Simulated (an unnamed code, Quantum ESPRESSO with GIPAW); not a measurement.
# LaN: NMR parameters from first principles

Wanted: NMR shieldings and quadrupolar couplings for each site of LaN.

Main program and level: Quantum ESPRESSO with GIPAW 8.0dev (patched build); DFT, PBE, plane-wave PAW (pslibrary 1.0.0 recipes), scalar-relativistic, GIPAW; a patched development version of the program.

Most raw output is cut from this account.

## 1. Starting point

It takes space group P4/nmm (No. 129, tetragonal). The conventional cell has a = 4.458 Å, b = 4.458 Å, c = 3.756 Å, α = 90.00°, β = 90.00°, γ = 90.00°. La has 4 N at 2.44 Å nearest. N has 4 La at 2.44 Å nearest. Farther neighbours and most contacts between anions are not listed.

As a file:

```cif
data_structure
_symmetry_space_group_name_H-M 'P 1'
_symmetry_Int_Tables_number 1
_cell_length_a 4.4585
_cell_length_b 4.4585
_cell_length_c 3.7561
_cell_angle_alpha 90.000
_cell_angle_beta 90.000
_cell_angle_gamma 90.000
_cell_volume 74.66
loop_
_atom_site_label
_atom_site_type_symbol
_atom_site_fract_x
_atom_site_fract_y
_atom_site_fract_z
_atom_site_occupancy
La1 La 0.00000 0.50000 0.73911 1
La2 La 0.50000 0.00000 0.26089 1
N3 N 0.00000 0.00000 0.00000 1
N4 N 0.50000 0.50000 0.00000 1
```

The cell is a computed entry of the Materials Project; it need not be the form that is stable at ambient conditions.

A relaxation of the atoms beforehand (unnamed code) moved none by more than 0.003 Å.

## 2. The SCF step

GIPAW is a response on top of the ground state, so the wavefunctions come first. Their errors pass straight into the induced current, hence the tight threshold. No empty states are asked for: the response is solved without them. The mesh has a spacing of 0.29 Å⁻¹ at most. The PAW files were made with ld1.x from the pslibrary 1.0.0 recipes, with GIPAW reconstruction switched on.

scf.in

```
&control
  calculation = 'scf'
  prefix = 'x'
  outdir = './tmp/'
  pseudo_dir = './'
/
&system
  ibrav = 0
  nat = 4
  ntyp = 2
  ecutwfc = 85
  ecutrho = 540
  nbnd = 16
/
&electrons
  conv_thr = 1.0d-10
  mixing_beta = 0.7
  electron_maxstep = 100
/
ATOMIC_SPECIES
  La 138.905 La.pbe-spfn-kjpaw_psl.1.0.0-gipaw.UPF
  N 14.007 N.pbe-n-kjpaw_psl.1.0.0-gipaw.UPF
CELL_PARAMETERS angstrom
  4.45848500 0.00000000 0.00000000
  0.00000000 4.45848500 0.00000000
  0.00000000 0.00000000 3.75610900
ATOMIC_POSITIONS crystal
  La 0.00000000 0.50000000 0.73910576
  La 0.50000000 -0.00000000 0.26089424
  N -0.00000000 0.00000000 0.00000000
  N 0.50000000 0.50000000 -0.00000000
K_POINTS automatic
  5 5 6 0 0 0
```

Command:

```console
$ mpirun -np 2 pw.x -nk 2 -in scf.in > scf.out
```

It converged in 21 cycles to an estimated accuracy of 5e-11 Ry, on 24 irreducible k-points.

## 3. GIPAW: job nmr

A uniform field breaks periodicity, so gipaw.x applies it as a wave of small q and takes the limit. It solves for the first-order states, builds the induced current and gets the field at each nucleus by Biot–Savart; the PAW spheres add what the smooth waves miss near the nuclei. pawproj makes the reconstruction use the PAW data sets' own projectors.

nmr.in

```
&inputgipaw
  job = 'nmr'
  prefix = 'x'
  tmp_dir = './tmp/'
  restart_mode = 'from_scratch'
  verbosity = 'low'
  q_gipaw = 0.01
  spline_ps = .true.
  conv_threshold = 1.0d-14
  use_nmr_macroscopic_shape = .true.
  pawproj(1) = .true.
  pawproj(2) = .true.
/
```

Command:

```console
$ mpirun -np 2 gipaw.x -nk 2 -in nmr.in > nmr.out
```

The f-sum rule is met to 0.011 of 36.4 (0.03 %). Converged shieldings require that this miss be small, but a small miss does not prove them.

From the symmetric part of each tensor, with principal values σ11 ≤ σ22 ≤ σ33: σ_iso is their mean, the span is σ33 − σ11 and the skew 3(σ_iso − σ22)/span. (gipaw.x prints an anisotropy in another convention.)

```csv
site,atom no.,atoms in cell,σ_iso (ppm),span (ppm),skew
La,1,2,3434,108,1.00
N,3,2,-560.3,149.2,-1.00
```

The printed totals hold a macroscopic shape term of 1.0 ppm, which is taken off the shieldings here and below (some reference lines add a sphere's term back, as they say). Differences within the crystal don't depend on it, but shieldings of different compounds can't be compared to better than a few ppm without it.

An axis of order three or more runs through La and N, so two principal values coincide and the skew is ±1. In this run the largest span is that of N (site symmetry -4m2), with principal values -659.7, -510.6 and -510.6 ppm.

## 4. Quadrupolar couplings

14N and 139La have a quadrupole moment, which couples to the field gradient and broadens the lines. The gradient is a property of the ground-state density and needs no response; it is taken from a second code that counts the whole PAW charge. C_Q = eQV_zz/h, with Q = 0.02044 barn for 14N, 0.206 barn for 139La.

This step: DFT, PBE, plane-wave PAW, default files (PAW set soft_2), scalar-relativistic, field gradients (unnamed code), on the same atoms.

input.yaml

```yaml
crystal:
  lattice:
    - [4.458485, 0.0, 0.0]
    - [0.0, 4.458485, 0.0]
    - [0.0, 0.0, 3.756109]
  atoms:
    - { symbol: La, position: [0.0, 0.5, 0.739105757] }
    - { symbol: La, position: [0.5, 0.0, 0.260894243] }
    - { symbol: "N", position: [0.0, 0.0, 0.0] }
    - { symbol: "N", position: [0.5, 0.5, 0.0] }
kpoints:
  mp_grid: { grid: [5, 5, 6] }
scf:
  occupations: { method: fixed }
hamiltonian:
  xc: pbe
output:
  forces: false
  stress: false
  efg: { quadrupole_moments_barn: { La: 0.206, "N": 0.02044 } }
```

Command:

```console
$ dft run input.yaml --threads 2 --pin off --max-ram 4096MiB --backend cpu --events-out ev --progress --plain --runs-dir out
```

Run time: 1.9 s. Hardware: 2 threads; peak memory 0.4 GiB.

gipaw.x (job efg) gives them too; on PAW files it lacks the augmentation charge of neighbouring atoms. V_zz in 10²¹ V/m²:

```
site  unnamed  gipaw.x  η_Q, first  η_Q, second
  La  17.822   17.203        0.00         0.00
   N   1.807    2.178        0.00         0.00
```

Among gradients over 0.05 the ratio is farthest from one on N, by 21 %; the first column is used below.

Among nuclei of half-integer spin the second-order effect is largest for 139La on La (spin 7/2, C_Q 88.77 MHz): at 9.4 T it moves the centre of gravity of the MAS line by -6193 ppm from δ_iso, and by a quarter of that at twice the field, by δ_Q = −(3/40)(C_Q/ν0)²(1 + η²/3)[I(I+1) − 3/4]/[I²(2I−1)²] × 10⁶ ppm with ν0 = 57.0 MHz. A line so broad is out of reach of MAS and is recorded static.

## 5. NMR parameters by site

Covalently bonded atoms count as neighbours within 1.18 times the sum of their radii. Otherwise a cation's neighbours lie within 1.2 times its shortest bond (1.3 for large cations, each anion's radius taken off where they differ), and an anion's are the cations that count it.

```csv
site,atom no.,atoms in cell,surroundings,bonds (Å),σ_iso (ppm),C_Q (MHz),η_Q
La,1,2,LaN4,2.435,3434,88.8,0.00
N,3,2,bound to La4,2.435,-560.3,0.89,0.00
```

Simulated spectrum: 139La static powder, 16.4 T (99.4 MHz), central transition to second order, lines broadened by 213 ppm; the axis counts ppm from the isotropic position of La, as −Δσ; rigid lattice, with dipolar and J couplings and satellite transitions left out.

offset (ppm), intensity and a bar:
```
     5130       0.00 
     4720       0.00 
     4310       0.01 
     3900       0.42 #############
     3773       0.71 #####################
     3521       0.41 ############
     3111       0.27 ########
     2701       0.22 #######
     2323       0.19 ######
     1913       0.17 #####
     1503       0.16 #####
     1124       0.15 #####
      714       0.14 ####
      304       0.14 ####
     -106       0.16 #####
     -484       0.18 #####
     -894       0.18 #####
    -1304       0.18 #####
    -1682       0.18 #####
    -2092       0.18 #####
    -2502       0.19 ######
    -2881       0.19 ######
    -3291       0.20 ######
    -3701       0.21 ######
    -4111       0.22 ######
    -4489       0.23 #######
    -4899       0.25 #######
    -5309       0.28 ########
    -5688       0.32 #########
    -6098       0.39 ############
    -6508       0.61 ##################
    -6728       1.00 ##############################
    -6886       0.43 #############
    -7296       0.01 
    -7706       0.00 
    -8085       0.00
```

Most prominent maxima (ppm: height): 3773: 0.71, -6728: 1.00.

## 6. Result

Each row names what was changed: the structure as given shows what the relaxation did.

Changes of σ_iso (ppm) against the run above (PBE, cutoffs 85 and 540 Ry, mesh 5×5×6).

| run | f-sum miss | La | N |
| --- | --- | --- | --- |
| structure as given | 0.0097 | -0.4 | +0.1 |

## 7. Outcome

```json
{
 "15N shielding without shape term": "-560.3 ppm",
 "14N size of C_Q": "0.89 MHz",
 "139La shielding without shape term": "3434 ppm",
 "139La size of C_Q": "88.77 MHz"
}
```

What this shows: 15N has one site (bound to La4), with isotropic shielding -560.3 ppm (shape term left out). A shift needs a reference, δ = σ_ref − σ, fixed on measured compounds; for 15N of this kind at this level too few were at hand, or they scattered too widely about a line, so none is given. A finer mesh and a higher cutoff were not carried through on these files. Spin-orbit coupling is missing, which matters for La; it can also move field gradients at such atoms, by some per cent and up to a factor of two. The scalar-relativistic files are used with non-relativistic response operators, which weighs most on the heavy atoms' own shieldings. This build of gipaw.x prints that it is not audited and that its numbers are no references by themselves. It also reports spline_ps as false although the input sets it; why was not traced. Without spin-orbit coupling, gradients at and beside the heavy atoms are unsure.

[Logs are printed without paths, hosts, clocks, repeated set-up lines and the standing remarks that a program may print on its own settings, such as how far it seeks lower states.]

[Hosts, paths, dates, database ids (printed as entryN), source tags and the programs' standing remarks are cut or masked in the printed files.]

[Where no reference line passes its bar on scatter, no shift is given, so a measured shift of this compound may stand uncompared.]
